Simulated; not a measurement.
# MgH2O2 (model structure): what the settings do to the optical spectrum

Settings are changed, step by step, from a base run on MgH2O2 (model structure). The cell was made here by substitution or stacking, whether or not such a phase is known.

Calculated with an electronic-structure code; DFT, PBE, plane-wave PAW, default files, scalar-relativistic, independent-particle optical response without local fields.

## 1. The structure

The cell holds 5 atoms: 1 Mg, 2 O and 2 H. Its edges and angles: a = 3.306 Å, b = 3.306 Å, c = 32.147 Å, α = 90.0°, β = 90.0°, γ = 60.4°. All Ni replaced by Mg in a single layer of NiH2O2. Vacuum lies along c. The height across the vacuum is the one that the program set for its solve, not the one typed.

## 2. Relaxation

The structure was built or cut out here, so it is relaxed before any spectrum is computed.

This step: DFT, PBE, plane-wave PAW, default files, scalar-relativistic, relaxation.

File input.yaml:

```yaml
crystal:
  lattice:
    - [3.30638986, 0.0, 0.0]
    - [1.63339941, 2.87475569, 0.0]
    - [0.0, 0.0, 19.98172411]
  atoms:
    - { symbol: Mg, position: [0.33172704, 0.33172704, 0.5] }
    - { symbol: O, position: [0.66345408, 0.66345408, 0.44653011] }
    - { symbol: O, position: [0.0, 0.0, 0.55346989] }
    - { symbol: H, position: [0.66348674, 0.66348674, 0.39557213] }
    - { symbol: H, position: [0.99996735, 0.99996735, 0.60442787] }
  periodic: [true, true, false]
kpoints:
  mp_grid: { grid: [9, 9, 1] }
scf:
  occupations: { method: fermi_dirac, width: 0.05 }
hamiltonian:
  xc: pbe
  pseudopotentials: { kind: paw }
output:
  forces: true
  stress: true
relax:
  f_tol: 0.02
  max_steps: 50
  cell: {}
```

Run with:

```
$ dft run input.yaml --threads 4 --pin off --max-ram 8192MiB --backend cpu --events-out ev --progress --plain --runs-dir out
```

Numbers of over 12 decimals in the logs are rounded to 6 here.

The program printed:

```text
[...]
cell:  # Å, volume = 282.5883 Å³
    - [3.185870, 0.010817, 0]
    - [1.583266, 2.764626, 0]
    - [0, 0, 32.146596]
  atoms:
    - { symbol: Mg, position: [0.331727, 0.331727, 0.310791] }
    - { symbol: O, position: [0.665061, 0.665061, 0.278619] }
    - { symbol: O, position: [-0.00160688, -0.00160688, 0.342963] }
    - { symbol: H, position: [0.665089, 0.665089, 0.248634] }
    - { symbol: H, position: [0.998365, 0.998365, 0.372948] }
[key lines of the parts left out:]
SCF converged after 5 iterations
Free energy (F): -3094.014629 eV
Fermi energy:    -2.849084 eV
P = ½ c Tr σ = -0.0263 N/m
```

Run time: 14 s. Hardware: 4 threads of Intel Xeon Platinum 8375C at 2.90GHz (Ice Lake), shared host; peak memory 0.66 GiB.

With the open boundary the program solves in a cell lengthened to 32.1 Å along the normal; volumes below are of that cell.

Step by step:

```tsv
step	energy less that of the first step (eV)	largest force component (eV/Å)	volume (Å³)
1	0.0000	2.2549	305.56
2	-0.1917	0.6699	300.24
3	-0.2440	0.3381	288.44
4	-0.2526	0.0278	284.03
5	-0.2530	0.0111	283.73
6*	-0.2427	0.0143	283.73
7	-0.2438	0.0005	282.59
8*	-0.2431	0.0004	282.59
```

Relaxation steps marked * repeat the geometry before them on a plane-wave basis chosen anew for their cell, so energy and pressure can jump there.

Forces are held to the 4 operations that the run works with; a distortion that breaks them can't arise in this run.

```tsv
cell as run	before	after	change
a (Å)	3.306	3.186	-3.6 %
b (Å)	3.306	3.186	-3.6 %
γ (°)	60.40	60.01	-0.6 %
```

The atoms that moved most (Å, along periodic axes as changes of fractional coordinates times the final cell, across vacuum about the mean position):

```tsv
atom	dx	dy	dz	length
H4	0.008	0.004	0.089	0.089
H5	-0.008	-0.004	-0.089	0.089
O2	0.008	0.004	0.034	0.035
O3	-0.008	-0.004	-0.034	0.035
```

Final coordinates:

```xyz
5
Lattice="3.1859 0.0108 0.0000 1.5833 2.7646 0.0000 0.0000 0.0000 32.1466" Properties=species:S:1:pos:R:3
Mg    1.5821    0.9207    9.9909
O     3.1718    1.8458    8.9566
O    -0.0077   -0.0045   11.0251
H     3.1719    1.8459    7.9927
H     4.7613    2.7709   11.9890
```

The relaxation ends with a largest force component of 3.5e-4 eV/Å.

## 3. Spectrum

With the density converged, the vertical transitions are summed over the zone.

This step: DFT, PBE, plane-wave PAW, default files, scalar-relativistic, independent-particle optical response without local fields.

File input.yaml:

```yaml
crystal:
  lattice:
    - [3.1858704094, 0.0108168484, 0.0]
    - [1.5832659986, 2.7646258422, 0.0]
    - [0.0, 0.0, 19.0]
  atoms:
    - { symbol: Mg, position: [0.331727042, 0.331727042, 0.5] }
    - { symbol: O, position: [0.665060967, 0.665060967, 0.4455672985] }
    - { symbol: O, position: [-0.001606883, -0.001606883, 0.5544327015] }
    - { symbol: H, position: [0.665089059, 0.665089059, 0.3948351458] }
    - { symbol: H, position: [0.998365025, 0.998365025, 0.6051648542] }
kpoints:
  mp_grid: { grid: [10, 10, 1] }
scf:
  occupations: { method: fixed }
hamiltonian:
  xc: pbe
  pseudopotentials: { kind: paw }
output:
  optics:
    e_range: [0, 10]
    de: 0.05
    sigma: 0.1
    nscf_kmesh: { grid: [15, 15, 1] }
    bands: { spectra_wanted_up_to: 10 }
```

The program printed:

```text
[...]
Crystal: 5 atoms, lattice volume = 167.022 Å³
Basis set: ecut = 420 eV, 3291 PW (Γ)
Bands: 17, of which v1, the nominal top of the filled ones, is band 12 counted from 1 (11 counted from 0)
[...]
k-points: 31 of 100
[...]
SCF 1 converged in 9 iterations: F = -3094.014642 eV  dr2 = 5.31e-13
[...]
SCF converged after 9 iterations
Free energy (F): -3094.014642 eV
[...]
Fermi energy:    -2.726717 eV
[...]
(head of the table of spectra)
# eps_inf(xx yy zz) = 1.418752 1.418764 1.444780
# eps_inf_bands = all
# eps_inf_summed_bands(xx yy zz) = 1.341157 1.341163 1.362486
# eps_inf_completed(xx yy zz) = 1.418752 1.418764 1.444780
# k_sum = mesh_cells
# eps2_relative_error = 0.0015
# eps_inf_relative_error = 0.0076
# f_sum_n_eff(xx yy zz) = 5.825677 5.825432 7.303322 of n_electrons = 24.000000
# f_sum_n_eff_momentum_only(xx yy zz) = 6.253514 6.253780 7.811832
# n_bands = 30
# n_bands_set_by = photon_energy
# valid_up_to_ev = 14.322362
# evaluated_top_ev = 92.100000
# all_electron_strengths = true
# band_completion = completed
# lanczos_steps = 10
# wanted_up_to_ev = 10.000000
# change_inside_cells = 0.0010 (estimated)
```

Elapsed: 20 s, on 4 threads; peak memory 0.91 GiB.

Read-outs, printed or worked out from the files:

- static polarisability along x: 0.6331 Å
- onset (0.5 % absorbance, or the direct gap if higher): 3.362 eV
- strongest absorbance peak: 8.614 eV
- peak absorbance: 2.881 %
- least direct gap on the mesh: 3.362 eV
- bands summed: 30
- spectra valid up to: 14.32 eV
- program's estimate of the k-sum error in Im epsilon: 0.15 %
- electrons in the f-sum: 5.826

The absorbance of the free sheet, E ∥ x or y by photon energy; read off at these points:

```tsv
photon energy (eV)	absorbance of the free sheet, E ∥ x or y (%)
3.000	0
3.250	0.0597
3.500	0.968
3.750	0.800
4.000	0.667
4.250	0.610
4.500	0.717
4.750	0.716
5.000	0.746
5.250	0.660
5.500	0.598
5.750	0.557
6.000	0.534
6.250	0.808
6.450	1.45
6.500	1.45
6.750	1.33
7.000	1.25
7.250	1.21
7.500	1.22
7.750	1.34
8.000	1.02
8.250	0.948
8.500	2.63
8.600	2.88
8.750	2.84
9.000	2.75
9.250	2.60
9.500	2.69
9.750	2.55
10.000	2.73
```

## 4. Line width, 0.2 eV

The broadening is typed; it stands in for lifetimes and for the finite mesh, and it sets peak heights.

Changes to input.yaml since step 3:

```diff
@@ -22,3 +22,3 @@
     de: 0.05
-    sigma: 0.1
+    sigma: 0.2
     nscf_kmesh: { grid: [15, 15, 1] }
```

The program printed:

```text
[...]
Crystal: 5 atoms, lattice volume = 167.022 Å³
Basis set: ecut = 420 eV, 3291 PW (Γ)
Bands: 17, of which v1, the nominal top of the filled ones, is band 12 counted from 1 (11 counted from 0)
[...]
k-points: 31 of 100
[...]
SCF 1 converged in 9 iterations: F = -3094.014642 eV  dr2 = 5.31e-13
[...]
SCF converged after 9 iterations
Free energy (F): -3094.014642 eV
[...]
Fermi energy:    -2.726717 eV
[...]
(head of the table of spectra)
# eps_inf(xx yy zz) = 1.419210 1.419218 1.445366
# eps_inf_bands = all
# eps_inf_summed_bands(xx yy zz) = 1.345183 1.345192 1.368388
# eps_inf_completed(xx yy zz) = 1.419210 1.419218 1.445366
# k_sum = mesh_cells
# eps2_relative_error = 0.0007
# eps_inf_relative_error = 0.0072
# f_sum_n_eff(xx yy zz) = 6.010116 6.010065 7.536138 of n_electrons = 24.000000
# f_sum_n_eff_momentum_only(xx yy zz) = 6.415839 6.414951 8.017883
# n_bands = 31
# n_bands_set_by = photon_energy
# valid_up_to_ev = 14.055191
# evaluated_top_ev = 93.100000
# all_electron_strengths = true
# band_completion = completed
# lanczos_steps = 10
# wanted_up_to_ev = 10.000000
# change_inside_cells = 0.0010 (estimated)
```

Run time: 14 s. Hardware: 4 threads; peak memory 0.89 GiB; 51 s of CPU time.

This step gave:

* static polarisability along x: 0.6338 Å
* onset (0.5 % absorbance, or the direct gap if higher): 3.363 eV
* bands summed: 31
* spectra valid up to: 14.06 eV
* program's estimate of the k-sum error in Im epsilon: 0.07 %
* electrons in the f-sum: 6.010

The runs together. Absorbance of the free sheet against photon energy; read off at these points:

```tsv
photon energy (eV)	base run (%)	line width, 0.2 eV (%)
2.750	0	6.7e-6
3.000	0	0.00503
3.250	0.0597	0.214
3.500	0.968	0.799
3.750	0.800	0.808
4.000	0.667	0.676
4.250	0.610	0.646
4.500	0.717	0.700
4.750	0.716	0.724
5.000	0.746	0.739
5.250	0.660	0.664
5.500	0.598	0.601
5.750	0.557	0.560
6.000	0.534	0.559
6.250	0.808	0.891
6.450	1.45	1.32
6.500	1.45	1.36
6.750	1.33	1.34
7.000	1.25	1.25
7.250	1.21	1.21
7.500	1.22	1.24
7.750	1.34	1.26
8.000	1.02	1.06
8.250	0.948	1.15
8.500	2.63	2.30
8.600	2.88	2.66
8.750	2.84	2.82
9.000	2.75	2.74
9.250	2.60	2.63
9.500	2.69	2.68
9.750	2.55	2.59
10.000	2.73	2.95
```

The static polarisability hardly moves (0.6331 to 0.6338 Å), the least direct gap stays at 3.36 eV and the onset stays at 3.36 eV, in 71 % of the base run's time.

## 5. Biaxial strain, x +4.0 %, y +4.0 %

How does the response follow a deformation of the cell?

Changes to input.yaml since step 4:

```diff
@@ -2,4 +2,4 @@
   lattice:
-    - [3.1858704094, 0.0108168484, 0.0]
-    - [1.5832659986, 2.7646258422, 0.0]
+    - [3.3133052258, 0.0112495223, 0.0]
+    - [1.6465966386, 2.8752108759, 0.0]
     - [0.0, 0.0, 19.0]
@@ -12,3 +12,3 @@
 kpoints:
-  mp_grid: { grid: [10, 10, 1] }
+  mp_grid: { grid: [9, 9, 1] }
 scf:
@@ -22,3 +22,3 @@
     de: 0.05
-    sigma: 0.2
+    sigma: 0.1
     nscf_kmesh: { grid: [15, 15, 1] }
```

The program printed:

```text
[...]
Crystal: 5 atoms, lattice volume = 180.651 Å³
Basis set: ecut = 420 eV, 3579 PW (Γ)
Bands: 17, of which v1, the nominal top of the filled ones, is band 12 counted from 1 (11 counted from 0)
[...]
k-points: 25 of 81
[...]
SCF 1 converged in 9 iterations: F = -3093.932408 eV  dr2 = 5.11e-13
[...]
SCF converged after 9 iterations
Free energy (F): -3093.932408 eV
[...]
Fermi energy:    -3.068025 eV
[...]
(head of the table of spectra)
# eps_inf(xx yy zz) = 1.420705 1.420715 1.421514
# eps_inf_bands = all
# eps_inf_summed_bands(xx yy zz) = 1.344643 1.344644 1.340447
# eps_inf_completed(xx yy zz) = 1.420705 1.420715 1.421514
# k_sum = mesh_cells
# eps2_relative_error = 0.0016
# eps_inf_relative_error = 0.0068
# f_sum_n_eff(xx yy zz) = 5.654311 5.653704 7.111005 of n_electrons = 24.000000
# f_sum_n_eff_momentum_only(xx yy zz) = 6.132880 6.133809 7.655210
# n_bands = 30
# n_bands_set_by = photon_energy
# valid_up_to_ev = 13.804840
# evaluated_top_ev = 92.350000
# all_electron_strengths = true
# band_completion = completed
# lanczos_steps = 11
# wanted_up_to_ev = 10.000000
# change_inside_cells = 0.0010 (estimated)
```

Run time: 14 s. Hardware: 4 threads; peak memory 0.94 GiB; 53 s of CPU time.

This step gave:

* static polarisability along x: 0.6361 Å
* onset (0.5 % absorbance, or the direct gap if higher): 3.492 eV
* least direct gap on the mesh: 3.492 eV
* bands summed: 30
* spectra valid up to: 13.80 eV
* program's estimate of the k-sum error in Im epsilon: 0.16 %
* electrons in the f-sum: 5.654

The atoms keep their fractional positions in the strained cell; they aren't relaxed.

The absorbance of the free sheet has structure finer than the step of the table below, so its rows give means over 0.5 eV, whole bins alone (the curve runs from 0 to 10 eV). Peaks (eV: height): base run 3.50: 0.968, 6.45: 1.45, 8.60: 2.88; biaxial strain, x +4.0 %, y +4.0 % 3.65: 1.15, 6.50: 1.80, 8.65: 3.28.

The runs together. The absorbance of the free sheet by photon energy; means over each step:

```tsv
photon energy (eV)	base run (%)	biaxial strain, x +4.0 %, y +4.0 % (%)
2.5	0	0
3.0	0.00428	2.1e-5
3.5	0.728	0.611
4.0	0.676	0.897
4.5	0.691	0.825
5.0	0.733	0.894
5.5	0.601	0.801
6.0	0.569	0.698
6.5	1.32	1.54
7.0	1.26	1.61
7.5	1.25	1.62
8.0	1.07	1.26
8.5	2.20	2.83
9.0	2.73	3.11
9.5	2.67	2.99
```

The static polarisability goes from 0.633 to 0.636 Å, the least direct gap goes from 3.36 to 3.49 eV and the onset goes from 3.36 to 3.49 eV, in 72 % of the base run's time.

## 6. Another setting tried

In this try the input is made faulty on purpose, to show what that does.

input.yaml, the sections that differ from step 5:

```yaml
crystal:
  lattice:
    - [3.1858704094, 0.0108168484, 0.0]
    - [1.5832659986, 2.7646258422, 0.0]
    - [0.0, 0.0, 19.0]
  atoms:
    - { symbol: Mg, position: [0.331727042, 0.331727042, 0.5] }
    - { symbol: O, position: [0.665060967, 0.665060967, 0.4455672985] }
    - { symbol: O, position: [-0.001606883, -0.001606883, 0.5544327015] }
    - { symbol: H, position: [0.665089059, 0.665089059, 0.3948351458] }
    - { symbol: H, position: [0.998365025, 0.998365025, 0.6051648542] }
kpoints:
  mp_grid: { grid: [10, 10, 1] }
scf:
  occupations: { method: fixed }
  max_iter: 3
  convergence: { accept_max_iter: true }
# hamiltonian, output: as in step 5
```

The program printed:

```text
Warning: scf.convergence.dr2_threshold = 1e-7 eV is looser than 1e-11 eV, the default for `output.optics` on PAW and all-electron files, and scf.convergence.accept_max_iter lets an SCF close with it unmet: empty levels that such a close leaves unsettled move lines of the spectra; remove scf.convergence.accept_max_iter, and set scf.convergence.dr2_threshold to the tightest value that every SCF of the run reaches
settings of this run that can trade accuracy for cost: scf.convergence.accept_max_iter: true. Do not mix this run's numbers with those of runs without the same settings; the input reference describes each key
Engine: dft, x86_64-unknown-linux-gnu
Pseudopotentials: kind: paw
Pseudopotential: Mg, paw, valence charge 10, recommended cutoff 420 eV (normal), Mg.paw
Pseudopotential: O, paw, valence charge 6, recommended cutoff 420 eV (normal), O.paw
Pseudopotential: H, paw, valence charge 1, recommended cutoff 420 eV (normal), H.paw
Functional definition: PBE
  parameter kappa = 0.804
  parameter beta = 0.066725
  exchange = pbe_x(kappa = kappa, mu = beta*pi^2/3)
  correlation = pbe_c(beta = beta)
Crystal: 5 atoms, lattice volume = 167.022 Å³
Basis set: ecut = 420 eV, 3291 PW (Γ)
Bands: 17, of which v1, the nominal top of the filled ones, is band 12 counted from 1 (11 counted from 0)
Symmetry: 4 space group operations
Space group: C2/m (ITA 12), of the structure as read, at distance tolerance 5.5e-5 Å
k-points: 31 of 100
Non-local potential: Mg, projectors of the file, l = 0: 3, l = 1: 2, l = 2: 1
Non-local potential: O, projectors of the file, l = 0: 2, l = 1: 2, l = 2: 1
Non-local potential: H, projectors of the file, l = 0: 2, l = 1: 1
PAW form: soft (Blöchl's): semilocal exchange-correlation on the pseudo side does not see the compensation charge
PAW one-centre angular grid: Mg, 110 points (default); XC on 64 Gauss nodes
PAW one-centre angular grid: O, 110 points (default); XC on 64 Gauss nodes
PAW one-centre angular grid: H, 110 points (default); XC on 64 Gauss nodes
Initial density: superposition of atomic densities (neutral atoms: chi_scale 0, normalization atom), corrected by the library's trained network
Initial wavefunctions: pseudopotential atomic-orbital guess
Functional: x = pbe(κ = 0.804, μ = 0.219515), c = pbe(β = 0.066725)
SCF iter   1: F=—  HF=-3094.014904 eV  |F-HF|=—  |Δ(HF+E_count)|=         —  Δρ=8.56e-4  dr2=3.81e-3  ethr=1.77e-3  ⟨swp⟩=9.6  Hψ=6080  notcnv=0
preconditioner: auto → none  [insulator: Δε(μ)=3.412 eV  Ē_g=13.501 eV  n_scr=10 (ndim 8)  ℏωp=11.5 eV  f_vac=0.709  ε∞_Penn≈1.7]
SCF iter   2: F=—  HF=-3094.014823 eV  |F-HF|=—  |Δ(HF+E_count)|=   8.04e-5  Δρ=6.57e-4  dr2=9.58e-4  ethr=1.59e-5  ⟨swp⟩=5.9  Hψ=3018  notcnv=0
SCF iter   3: F=-3094.014239 eV  HF=-3094.014790 eV  |F-HF|=5.51e-4  |Δ(HF+E_count)|=   3.35e-5  Δρ=6.37e-4  dr2=6.74e-4  ethr=3.99e-6  ⟨swp⟩=5.8  Hψ=3264  notcnv=0
stopped at the declared iteration budget: scf.max_iter = 3 spent with dr2 = 6.7e-4 eV against the standard gate 1.0e-7 eV (scf.convergence.accept_max_iter; the run is reported unconverged — every observable carries the unconverged density's error)
SCF 1 stopped at its iteration budget after 3 iterations (unconverged): F = -3094.014239 eV  dr2 = 6.74e-4
  greatest PAW one-centre occupation: 1.000 electrons in one spin orbital (limit 2), on the Mg atom at site 0 (counted from 0), in its partial waves of l = 0
NSCF: frozen V_eff on 64 k-points
NSCF: frozen V_eff on 1 k-points
[...]
output.optics: what the bands over the 30 summed would add to eps1, eps2 and the energy-loss function is held between a lower and an upper bound (10 Lanczos steps). eps1, eps2 and their loss function (loss_summed_bands) are given on every row as the summed bands alone make them. Along an axis, on a row where the two bounds hold the loss function to about 1 % of the greater of itself and 0.5 % of |1/eps|, its cell (loss_completed) is given, with the completed eps1 and eps2 that it is formed of (a cell that is left empty reads nan in the table and null in the record). The two bounds hold it so along every axis on all 201 rows up to 10.000 eV. [rest of the remark cut]
SCF stopped at the declared iteration budget after 3 iterations (unconverged)
Free energy (F): -3094.014239 eV
Harris-Foulkes:  -3094.014790 eV  (|F-HF|=5.51e-4)
Internal energy: -3094.014239 eV  (E = F + TS)
E sigma→0 (E₀):  -3094.014239 eV
Fermi energy:    -2.777864 eV
--- Per-component energies (eV) ---
  E_band       = -540.346764
  E_kinetic    = 458.271715
  E_local      = -14874.038883  (includes V_loc(G=0)·N_el)
  E_nonlocal   = 194.854612
  E_hartree    = 7017.340915
  E_xc         = -195.565720
  E_vxc        = -250.147791  (∫ρ·V_xc dr)
  E_paw        = -610.568610  (= ΣΔE_a)
  E_vpaw       = -101.578001  (= ΣTr[D̂ρ^β])
  E_aug_tail   = 0.002484  (compensation charges beyond the density's cutoff)
  E_ewald      = 4915.689247
  E_smearing   = -0.000000  (= −TS)
  E_closure    = -0.000000  (closes the sum)
  Σ components = -3094.014239   (vs F -3094.014239, Δ=0.00e0)
--- Band table (eV; the first three rows and the last of 31) ---
  k-point 0: bands = [... 8 lower, -3.3216, -3.3212, -2.7782, -2.7779, 0.6015, 1.0164, 2.0108, 2.9587, ... 1 higher]
  k-point 1: bands = [... 8 lower, -3.5231, -3.3730, -3.0595, -2.8064, 0.8580, 1.1930, 2.2187, 3.1517, ... 1 higher]
  k-point 2: bands = [... 8 lower, -4.0376, -3.6305, -3.5019, -2.8841, 1.5124, 1.7149, 2.8260, 3.7202, ... 1 higher]
  k-point 30: bands = [... 8 lower, -5.2342, -4.6004, -3.8074, -3.0939, 4.6542, 4.9987, 5.6943, 5.7702, ... 1 higher]
settings of this run that can trade accuracy for cost: scf.convergence.accept_max_iter: true. Do not mix this run's numbers with those of runs without the same settings; the input reference describes each key
```

Run time: 16 s. Hardware: 4 threads; peak memory 0.92 GiB.

No converged result was reached; the numbers in the log don't describe the system.

The fault put into the input: a ground state stopped after two or three iterations (scf.convergence = {"accept_max_iter": true}).

The base run's input doesn't have this fault.

(Part 1 of 2 ends here.)

[Logs are printed without paths, hosts, clocks, repeated set-up lines and the standing remarks that a program may print on its own settings, such as how far it seeks lower states.]

[Hosts, paths, dates, database ids (printed as entryN), source tags and the programs' standing remarks are cut or masked in the printed files.]
